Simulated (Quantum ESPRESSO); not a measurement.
# Bands by layer and vacuum level of the (001) face of hcp Mg (5-atom slab)

Aim: the bands that angle-resolved photoemission would see on the (001) face of hcp Mg (5-atom slab), and the vacuum level.

From the literature, measured:
- Work function, clean Mg(0001) work function: 3.84 eV (clean Mg surface, quoted literature value; literature value quoted for comparison; surface orientation of the measured sample not stated explicitly). Quoted in “O adsorption and incipient oxidation of the Mg(0001) surface”, 2003, arxiv:cond-mat/0307038.
- Relaxation, expansion of first interlayer distance relative to bulk spacing: 1.7 % (clean Mg(0001), quoted literature value; literature value quoted for comparison; temperature not stated). Quoted in “O adsorption and incipient oxidation of the Mg(0001) surface”, 2003, arxiv:cond-mat/0307038.

Method: DFT, PBEsol, plane waves, ultrasoft GBRV pseudopotentials, scalar-relativistic, in Quantum ESPRESSO 7.5.

Report form: the programs' logs are mostly left out.

**1. The structure**

The cell holds 5 atoms: 5 Mg. Its edges and angles: a = 3.209 Å, b = 3.209 Å, c = 24.423 Å, α = 90.0°, β = 90.0°, γ = 60.0°. It derives from Mg. How the cell was made: stoichiometric; both faces alike; layers: 5. Regions: L1, 1 atom (1 Mg); L2, 1 atom (1 Mg); L3, 1 atom (1 Mg); rest, 2 atoms (2 Mg). Vacuum lies along c.

**2. Relaxing the atoms**

Levels and vacuum steps follow bond lengths, so the atoms are relaxed first. 1 atoms are held to stand for the bulk.

File relax.in:

```
&control
  calculation = 'relax'
  prefix = 'pes'
  outdir = './tmp'
  pseudo_dir = './pp'
  tprnfor = .true.
  nstep = 45
  forc_conv_thr = 0.00117
/
&system
  ibrav = 0
  nat = 5
  ntyp = 1
  ecutwfc = 40.0
  ecutrho = 200.0
  occupations = 'smearing'
  nbnd = 33
  smearing = 'fd'
  degauss = 0.00367
/
&electrons
  conv_thr = 3e-08
  mixing_beta = 0.3
  electron_maxstep = 120
  mixing_mode = 'local-TF'
/
&ions
/
ATOMIC_SPECIES
Mg 24.3050 mg_pbesol_v1.4.uspp.F.UPF
CELL_PARAMETERS angstrom
 3.209000000 0.000000000 0.000000000
 1.604500000 2.779075521 0.000000000
 0.000000000 0.000000000 24.422832000
ATOMIC_POSITIONS crystal
Mg 0.000000000 0.000000000 0.713382952
Mg 0.666666667 0.666666667 0.606691476
Mg 0.000000000 0.000000000 0.500000000 0 0 0
Mg 0.666666667 0.666666667 0.393308524
Mg 0.000000000 0.000000000 0.286617048
K_POINTS automatic
12 12 1 0 0 0
```

Started as:

```bash
$ OMP_NUM_THREADS=1 mpirun -n 4 pw.x -nk 4 -in relax.in > relax.out
```

Elapsed: 84 s, on 4 MPI ranks of Arm Neoverse V2, shared host; 5.6 min of CPU time.

Step by step:

```csv
step,energy less that of the first step (eV),largest force (eV/Å)
1,0.0000,0.0629
2,-0.0002,0.0597
3,-0.0003,0.0549
4,-0.0006,0.0486
5,-0.0009,0.0400
6,-0.0012,0.0270
```

The atoms that moved most (Å):

```csv
atom,dx,dy,dz,length
Mg4,0.000,0.000,0.013,0.013
Mg2,0.000,0.000,-0.013,0.013
```

Final coordinates:

```cif
data_structure
_symmetry_space_group_name_H-M 'P 1'
_symmetry_Int_Tables_number 1
_cell_length_a 3.2090
_cell_length_b 3.2090
_cell_length_c 24.4228
_cell_angle_alpha 90.000
_cell_angle_beta 90.000
_cell_angle_gamma 60.000
_cell_volume 217.80
loop_
_atom_site_label
_atom_site_type_symbol
_atom_site_fract_x
_atom_site_fract_y
_atom_site_fract_z
_atom_site_occupancy
Mg1 Mg 0.00000 0.00000 0.71349 1
Mg2 Mg 0.66667 0.66667 0.60616 1
Mg3 Mg 0.00000 0.00000 0.50000 1
Mg4 Mg 0.66667 0.66667 0.39384 1
Mg5 Mg 0.00000 0.00000 0.28651 1
```

Numbers from this step:

```
free energy  : -8510.8124 eV
Fermi energy : 1.097 eV
```

The relaxation ends 0.2 meV an atom lower, with a reported largest force of 0.027 eV/Å.

**3. Self-consistent run**

The self-consistent run comes first.

File scf.in:

```
&control
  calculation = 'scf'
  prefix = 'pes'
  outdir = './tmp'
  pseudo_dir = './pp'
  tprnfor = .true.
/
&system
  ibrav = 0
  nat = 5
  ntyp = 1
  ecutwfc = 40.0
  ecutrho = 200.0
  occupations = 'smearing'
  nbnd = 33
  smearing = 'fd'
  degauss = 0.00367
/
&electrons
  conv_thr = 3e-08
  mixing_beta = 0.3
  electron_maxstep = 120
  mixing_mode = 'local-TF'
/
ATOMIC_SPECIES
Mg 24.3050 mg_pbesol_v1.4.uspp.F.UPF
CELL_PARAMETERS angstrom
 3.208999910 0.000000000 0.000000000
 1.604499960 2.779074150 0.000000000
 0.000000000 0.000000000 24.422831910
ATOMIC_POSITIONS crystal
Mg 0.000000000 0.000000000 0.713492830
Mg 0.666666670 0.666666670 0.606164590
Mg 0.000000000 0.000000000 0.500000000
Mg 0.666666670 0.666666670 0.393835410
Mg 0.000000000 0.000000000 0.286507170
K_POINTS automatic
12 12 1 0 0 0
```

Started as:

```bash
$ OMP_NUM_THREADS=1 mpirun -n 4 pw.x -nk 4 -in scf.in > scf.out
```

Run time: 22 s. Hardware: 4 MPI ranks; 86 s of CPU time.

**4. Planar potential and vacuum level**

pp.x writes the bare plus Hartree potential and average.x takes its planar mean, whose flat part in the vacuum is the vacuum level.

File pp.in:

```
&inputpp
  prefix = 'pes'
  outdir = './tmp'
  filplot = 'v.dat'
  plot_num = 11
/
```

File average.in:

```
1
v.dat
1.0
400
3
3.779
```

Started as:

```bash
$ OMP_NUM_THREADS=1 pp.x -in pp.in > pp.out
$ OMP_NUM_THREADS=1 average.x < average.in > average.out
```

Run time: 1.5 s. Hardware: 1 MPI rank.

This step gave:

| Property | Result |
| --- | --- |
| work function, upper face | 3.809 eV |
| work function, lower face | 3.809 eV |

From the Fermi level. Planar mean, electrostatic potential against z:

```csv
z (Å),"planar mean, electrostatic potential (eV)"
0.0,3.81
0.5,3.81
1.0,3.81
1.5,3.81
2.0,3.81
2.5,3.81
3.0,3.80
3.5,3.80
4.0,3.76
4.5,3.67
5.0,3.37
5.5,2.52
6.0,0.329
6.5,-4.89
7.0,-11.0
7.5,-4.63
8.0,0.286
8.5,0.763
9.0,-2.92
9.5,-10.4
10.0,-6.71
10.5,-0.425
11.0,0.957
11.5,-1.83
12.0,-9.36
12.5,-8.22
13.0,-1.11
13.5,1.01
14.0,-1.02
14.5,-8.02
15.0,-9.60
15.5,-2.02
16.0,0.951
16.5,-0.150
17.0,-5.95
17.5,-10.8
18.0,-3.70
18.5,0.807
19.0,2.71
19.5,3.44
20.0,3.69
20.5,3.77
21.0,3.80
21.5,3.80
22.0,3.81
22.5,3.81
23.0,3.81
23.5,3.81
24.0,3.81
```

**5. Bands by layer**

The bands are solved at chosen points on the fixed potential, and their plane-wave coefficients give each state's share by layer.

File bands.in:

```
&control
  calculation = 'bands'
  prefix = 'pes'
  outdir = './tmp'
  pseudo_dir = './pp'
  verbosity = 'high'
/
&system
  ibrav = 0
  nat = 5
  ntyp = 1
  ecutwfc = 40.0
  ecutrho = 200.0
  occupations = 'smearing'
  nbnd = 33
  smearing = 'fd'
  degauss = 0.00367
/
&electrons
  conv_thr = 3e-08
  mixing_beta = 0.3
  electron_maxstep = 120
  mixing_mode = 'local-TF'
  diago_full_acc = .true.
/
ATOMIC_SPECIES
Mg 24.3050 mg_pbesol_v1.4.uspp.F.UPF
CELL_PARAMETERS angstrom
 3.208999910 0.000000000 0.000000000
 1.604499960 2.779074150 0.000000000
 0.000000000 0.000000000 24.422831910
ATOMIC_POSITIONS crystal
Mg 0.000000000 0.000000000 0.713492830
Mg 0.666666670 0.666666670 0.606164590
Mg 0.000000000 0.000000000 0.500000000
Mg 0.666666670 0.666666670 0.393835410
Mg 0.000000000 0.000000000 0.286507170
K_POINTS crystal
48
 -0.33333333 0.33333333 0.00000000 1
 -0.36666667 0.31666667 0.00000000 1
 -0.40000000 0.30000000 0.00000000 1
 -0.43333333 0.28333333 0.00000000 1
 -0.46666667 0.26666667 0.00000000 1
 0.50000000 0.25000000 0.00000000 1
 ! [... 40 more points ...]
 -0.36666667 0.26666667 0.00000000 1
 -0.35000000 0.30000000 0.00000000 1
```

Started as:

```bash
$ OMP_NUM_THREADS=1 mpirun -n 4 pw.x -nk 4 -in bands.in > bands.out
```

The job ended after 19 s (4 MPI ranks; 74 s of CPU time).

A(k,E), total over k along the path and E. Zero: Fermi level.

Ten even steps from '_' (0.0 eV⁻¹) to '@' (5.1 eV⁻¹), each cell a mean:
```
--**==::++::____--::__________::--....**::..--::____..++==--
++==--##**--..____..----------..______..::::------==++====++
++--**@@--__..::__________________..----::--::----::..::--**
::++++--::____..--..____________--..__..==::==..____..++==::
----++..__::______::--::::::--::______..==++::::--++**--++--
**%%==::....::______________________..::__--------::..--==**
@@++::__::__..::__________________::..__::::------------==@@
##::..::__::____::::__________..--..__::..::--::::----==##@@
..--::....__::____..::--------..____::..__::====--==**##++..
__::::..::____::..________________::..__::__--**######==____
____--::..::____::::..________::::____::..::::++**--..______
____::::::__::______::------::..____::....::--..____________
______--..::__::..________________::....::::::______________
______..--::::__::::__________::--__..::::--________________
________::--..::__..::--------..__..::::--__________________
__________--::..--..____________::::::--..__________________
____________----..::--::..::----..::--..____________________
____________..----::__......__..----..______________________
________________------------------..________________________
__________________..----------::____________________________
____________________________________________________________
____________________________________________________________
```
Columns: k along the path (Å⁻¹) from 0 to 3.09; rows upwards: E (eV) from -7.7 to 3.18.

A(k,E), top over k along the path and E. Zero: Fermi level.

Ten even steps from '0' (0.00 eV⁻¹) to '9' (0.94 eV⁻¹), each cell a mean:
```
376361005310101352173242101553
654954200255555300023344566455
648920230000000002432524431147
376230014200000143005351001552
543103000344444400024633478465
983211300001110000220344422459
843021130000000003202144444468
331203004300000241021133355663
023210310144444200210346567520
012221031000000013103135643100
002213003310001330031322210000
001230310134443100312220000000
000223131000000003123200000000
000022303310000241132100000000
000013230134444202321000000000
000001224100000143220000000000
000000131343234412200000000000
000000013211221132000000000000
000000001233333210000000000000
000000000011111100000000000000
000000000000000000000000000000
000000000000000000000000000000
```
Columns: k along the path (Å⁻¹) from 0 to 3.09; rows upwards: E (eV) from -7.7 to 3.18.

A(k,E), middle over k along the path and E. Zero: Fermi level.

Values in eV⁻¹, 12 rows by 16 columns, each cell a mean:
```
0.52 0.48 0.55 0.07 0.09 0.12 0.11 0.12 0.12 0.06 0.33 0.18 0.20 0.19 0.42 0.46
0.49 0.67 0.34 0.10 0.10 0.02 0.03 0.02 0.04 0.14 0.26 0.30 0.23 0.21 0.27 0.47
0.40 0.54 0.12 0.07 0.06 0.14 0.14 0.14 0.11 0.02 0.23 0.42 0.29 0.33 0.40 0.53
1.01 0.18 0.16 0.12 0.10 0.01 0.01 0.01 0.04 0.16 0.11 0.28 0.36 0.35 0.45 0.69
0.35 0.23 0.09 0.15 0.09 0.17 0.17 0.17 0.15 0.09 0.13 0.24 0.37 0.35 0.52 0.67
0.14 0.27 0.18 0.08 0.17 0.08 0.03 0.04 0.15 0.11 0.11 0.22 0.64 0.78 0.44 0.03
0.01 0.26 0.23 0.13 0.06 0.11 0.17 0.15 0.05 0.13 0.19 0.26 0.17 0.04 0.02 0.01
0.01 0.05 0.28 0.26 0.13 0.15 0.12 0.14 0.15 0.17 0.21 0.26 0.01 0.01 0.01 0.00
0.00 0.01 0.17 0.22 0.28 0.15 0.08 0.09 0.25 0.20 0.33 0.04 0.00 0.00 0.00 0.00
0.00 0.00 0.01 0.25 0.24 0.20 0.28 0.26 0.15 0.36 0.07 0.00 0.00 0.00 0.00 0.00
0.00 0.00 0.00 0.01 0.20 0.38 0.39 0.39 0.34 0.05 0.01 0.00 0.00 0.00 0.00 0.00
0.00 0.00 0.00 0.00 0.01 0.02 0.05 0.03 0.01 0.01 0.00 0.00 0.00 0.00 0.00 0.00
```
Columns: k along the path (Å⁻¹) from 0 to 3.09; rows upwards: E (eV) from -7.7 to 3.18.

Peaks of A(k,E) at the labelled points: for each region the eleven nearest the zero at most, each over 6 % of that point's highest, and the highest may be left out; weight and spread sum the levels within three half widths or 0.3 eV, so near peaks share levels. Peaks of the spectral function, the first 40 of 74 rows:

```csv
point,weight on,E (eV),A (1/eV),weight near the peak,rms spread of levels (eV)
K,total,-0.4,11.57,3,0.02
K,total,-0.02,6.501,3,0.102
K,total,0.06,6.864,3,0.102
K,total,0.18,5.98,3,0.102
K,total,0.52,4.73,1,0
K,total,0.86,4.418,1,0
K,total,1.76,4.72,2,0.101
K,total,1.96,4.754,2,0.101
K,total,2.44,5.071,2,0.078
K,total,2.58,5.018,2,0.078
K,top,-0.4,0.78,0.188,0.02
K,top,0.08,1.385,0.631,0.093
K,top,0.2,1.657,0.631,0.093
K,top,0.52,1.43,0.315,0
K,top,0.86,1.247,0.286,0
K,top,1.76,1.046,0.474,0.101
K,top,1.96,1.184,0.474,0.101
K,top,2.58,1.307,0.411,0.07
K,middle,-0.4,4.328,1.155,0.021
K,middle,-0.06,0.617,0.133,0.089
K,middle,0.52,0.923,0.203,0
K,middle,0.86,1.237,0.292,0
K,middle,1.76,1.331,0.423,0.09
K,middle,1.94,0.685,0.423,0.09
K,middle,2.44,1.28,0.424,0.073
Γ,total,-6.68,4.044,1,0
Γ,total,-6.14,4.097,1,0
Γ,total,-5.26,4.014,1,0
Γ,total,-4.06,4.017,1,0
Γ,total,-2.52,3.989,1,0
Γ,total,-1.1,4.006,1,0
Γ,total,0.8,3.951,1,0
Γ,total,2.42,3.978,1,0
Γ,top,-6.68,0.292,0.068,0
Γ,top,-6.14,0.817,0.202,0
Γ,top,-5.26,1.093,0.274,0
Γ,top,-4.06,1.002,0.25,0
Γ,top,-2.52,0.945,0.237,0
Γ,top,-1.1,1.019,0.254,0
Γ,top,0.8,1.123,0.284,0
```

States with weight above 0.08 nearest the zero at K of the zone, within the window kept, -6.7 to 3.2 eV (levels that the program groups as degenerate share a row):

```csv
E (eV),"weight, total","weight, top","weight, middle"
-0.42,1.00,0.05,0.24
-0.42,1.00,0.07,0.36
-0.38,1.00,0.06,0.55
-0.05,1.00,0.09,0.07
0.06,1.00,0.21,0.04
0.20,1.00,0.33,0.02
0.52,1.00,0.32,0.20
0.87,1.00,0.29,0.29
1.75,1.00,0.22,0.31
1.96,1.00,0.26,0.11
```

States with weight above 0.08 nearest the zero at Γ of the zone, within the window kept, -6.7 to 3.2 eV (levels that the program groups as degenerate share a row):

```csv
E (eV),"weight, total","weight, top","weight, middle"
-6.67,1.00,0.07,0.37
-6.14,1.00,0.20,0.05
-5.25,1.00,0.27,0.28
-4.06,1.00,0.25,0.15
-2.53,1.00,0.24,0.17
-1.10,1.00,0.25,0.17
0.81,1.00,0.28,0.14
2.41,1.00,0.31,0.12
```

States with weight above 0.08 nearest the zero at M of the zone, within the window kept, -6.7 to 3.2 eV (levels that the program groups as degenerate share a row):

```csv
E (eV),"weight, total","weight, top","weight, middle"
-1.94,1.00,0.06,0.30
-1.91,1.00,0.07,0.45
-1.49,1.00,0.14,0.06
-1.35,1.00,0.27,0.03
-0.82,1.00,0.29,0.26
-0.22,1.00,0.25,0.30
0.61,1.00,0.22,0.16
0.77,1.00,0.26,0.17
2.07,1.00,0.23,0.19
2.31,1.00,0.27,0.14
```

**6. Results**

```yaml
work_function: 3.81 eV
```

What this shows: The Fermi level of the (001) face of hcp Mg (5-atom slab) lies 3.81 eV below the vacuum. No level with weight over 0.3 between −3.0 and 3.0 eV at the labelled points has over 36 % of its weight in the top region and under 6 % in the middle, the test used here for a surface state; levels near these limits can still be surface states of a thicker slab. Against experiment, the work function is 3.81 eV here and 3.84 eV measured (quoted in “O adsorption and incipient oxidation of the Mg(0001) surface”, 2003, arxiv:cond-mat/0307038), alike to 0.05 eV. Small or evenly spaced maxima in the DOS and spectra can be ripples of the k-mesh or the slab's few quantum-well levels. The slab's own atoms span 10.4 Å, so bulk bands appear as a few quantum-well levels, and states of the two faces can mix.

[Logs are printed without paths, hosts, clocks, repeated set-up lines and the standing remarks that a program may print on its own settings, such as how far it seeks lower states.]

[Hosts, paths, dates, database ids (printed as entryN), source tags and the programs' standing remarks are cut or masked in the printed files.]

[Maps of the electrostatic potential energy from the unnamed code leave out the sawtooth potential of an applied field or a dipole correction, so their vacuum need not be flat; work functions include it.]
